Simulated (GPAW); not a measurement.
ZnWO4 (P2/c), treated twice.

```
Zn W O
1.0
     4.69860    0.00000    0.00000
     0.00000    5.72930    0.00000
    -0.05299    0.00000    4.93642
Zn W O
2 2 8
Cartesian
  2.3361 3.9188 1.2341
  2.3096 1.8105 3.7023
  -0.0132 1.0461 1.2341
  -0.0397 4.6832 3.7023
  0.9695 0.6021 4.6220
  3.6496 0.6021 2.7827
  3.6761 5.1272 0.3144
  0.9960 5.1272 2.1538
  1.1840 2.1640 1.9726
  3.4881 2.1640 0.4956
  3.4616 3.5653 2.9638
  1.1575 3.5653 4.4408
```

The cell and positions come from the Crystallography Open Database and are kept as given unless a step says otherwise. Spin-orbit coupling is left out unless a run names it.

The first (GPAW, G0W0 on LDA, PAW, 4×2×4 mesh, 106 bands, screening to 50 eV, Godby-Needs plasmon pole) moved the gap on the mesh from 2.84 eV to 5.08 eV.

Q: What gap does the second give (GPAW, G0W0 on LDA, PAW, 4×2×4 mesh, 106 bands, screening to 50 eV, multipole)?

5.04 eV, that is −0.04 eV from the first. These two treatments agree here; that need not hold for other pole counts or grids.

These stock PAW sets were not made for GW; the filled d or f shell of W lies in the frozen core, which bears on start and correction.

In the G0W0 run levels were corrected at 2 k points alone, so a gap called «on the mesh» is the least over those, and an edge elsewhere would be missed.

Wall times in the study that this comes from, which may hold more runs than are used here (GPAW, LDA, ZnWO4, 12 atoms, k-mesh 4×2×4, cutoff 600 eV), all on 4 MPI ranks of Intel Xeon Platinum 8259CL at 2.50GHz (Skylake/Cascade Lake), shared host:

| run | bands | screening cutoff | frequencies | wall time |
| --- | --- | --- | --- | --- |
| states at fixed density | 116 | – | – | 92 s |
| G0W0 | 106 | 50 eV | plasmon pole | 4 min |
| G0W0 | 106 | 50 eV | – | 4.3 min |

Each time is that of one step. Some steps read the files of earlier runs, which need not all be listed here.

[Paths, hosts, dates, memory and timing lines, banners, echoed tables and standing remarks are left out of the program output.]

[Logs are printed without paths, hosts, clocks, repeated set-up lines and the standing remarks that a program may print on its own settings, such as how far it seeks lower states.]

[Runs of the session that timed out or met a known fault of the program may be left out.]

[Hosts, paths, dates, database ids (printed as entryN), source tags and the programs' standing remarks are cut or masked in the printed files.]
